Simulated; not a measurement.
In doubt: masses and optical values from hybrid runs of this build are listed as unsure (in some of the runs), which bears on the screening that GW takes from such a start.

System: BiPO4 (P2_1/m).

The structure is monoclinic, space group P2_1/m (No. 11). Conventional cell: a = 4.709 Å, b = 7.073 Å, c = 4.871 Å, α = 90.00°, β = 96.24°, γ = 90.00°. Nearest to Bi lie 6 O at 2.18 to 2.51 Å. Nearest to P lie 4 O at 1.53 to 1.55 Å. Nearest to O lie 1 P at 1.55 Å and 1 Bi at 2.18 Å. Nearest to O lie 1 P at 1.53 Å and 1 Bi at 2.37 Å. O has 1 P at 1.54 Å and 2 Bi at 2.36 to 2.51 Å nearest. Farther neighbours and most contacts between anions are not listed.

```cif
data_structure
_symmetry_space_group_name_H-M 'P 1'
_symmetry_Int_Tables_number 1
_cell_length_a 4.7090
_cell_length_b 7.0730
_cell_length_c 4.8710
_cell_angle_alpha 90.000
_cell_angle_beta 96.240
_cell_angle_gamma 90.000
_cell_volume 161.28
loop_
_atom_site_label
_atom_site_type_symbol
_atom_site_fract_x
_atom_site_fract_y
_atom_site_fract_z
_atom_site_occupancy
Bi1 Bi 0.16492 0.75000 0.13751 1
Bi2 Bi 0.83508 0.25000 0.86249 1
P3 P 0.30798 0.25000 0.37421 1
P4 P 0.69202 0.75000 0.62579 1
O5 O 0.23693 0.25000 0.67701 1
O6 O 0.76307 0.75000 0.32299 1
O7 O 0.36518 0.75000 0.60615 1
O8 O 0.63482 0.25000 0.39385 1
O9 O 0.17531 0.42034 0.20960 1
O10 O 0.82469 0.92034 0.79040 1
O11 O 0.82469 0.57966 0.79040 1
O12 O 0.17531 0.07966 0.20960 1
```

Geometry: measured cell, ions relaxed with r2SCAN. The runs that relaxed it are not among those shown. Spin-orbit coupling is left out unless a run names it.

Gaps computed with an electronic-structure code without a self-energy: HSE06 5.25 eV, r2SCAN 4.50 eV and PBE0 5.97 eV.

**Question.** What gap should G0W0 on HSE06 give (4×2×4 mesh, 884 empty bands, screening to 180 eV, PAW set soft_1 files)?

About 6.18 eV: on its mesh the run moves the gap from 5.25 eV by +0.93 eV. Among the scalar-relativistic levels given, PBE0 is nearest (−0.21 eV). Bands and cutoff are finite, so the gap is not at the basis limit. The miss can reach some tenths of an eV and take either sign; the mesh is an error of its own. The 4×2×4 mesh is coarse for this cell (its supercell is 14 Å along the shortest edge). The RPA ε∞ on it, from the HSE06 start, is 3.07, 3.30 and 3.43; such meshes misread the long-range screening, most where the gap is narrow. Where an edge is built on 6p states of lead, bismuth or thallium, scalar-relativistic gaps usually stand too wide, by a few tenths to over one eV. The many-body steps are scalar-relativistic: spin-orbit coupling is not in them.

Wall times in the study that this comes from, which may hold more runs than are used here (BiPO4, 12 atoms), all on 1 × NVIDIA H100 80GB HBM3 (shared by up to 6 runs) with 3 threads of AMD EPYC 7R13 (Zen 3), shared host:

| run | level | k-mesh | cutoff | empty bands | screening cutoff | frequencies | wall time |
| --- | --- | --- | --- | --- | --- | --- | --- |
| SCF and bands | HSE06 | 4×2×4 | 420 eV | – | – | – | 56 s |
| SCF and bands | r2SCAN | 6×4×6 | 500 eV | – | – | – | 33 s |
| G0W0 | HSE06 | 4×2×4 | 420 eV | 884 | 180 eV | contour deformation | 4.9 min |
| SCF and bands | PBE0 | 4×2×4 | 420 eV | – | – | – | 35 s |

[Paths, hosts, dates, memory and timing lines, banners, echoed tables and standing remarks are left out of the program output.]

[Logs are printed without paths, hosts, clocks, repeated set-up lines and the standing remarks that a program may print on its own settings, such as how far it seeks lower states.]

[Runs of the session that timed out or met a known fault of the program may be left out.]

[Cells called generated may have been cut or substituted from an entry of the Crystallography Open Database or the Materials Project.]

[Hosts, paths, dates, database ids (printed as entryN), source tags and the programs' standing remarks are cut or masked in the printed files.]
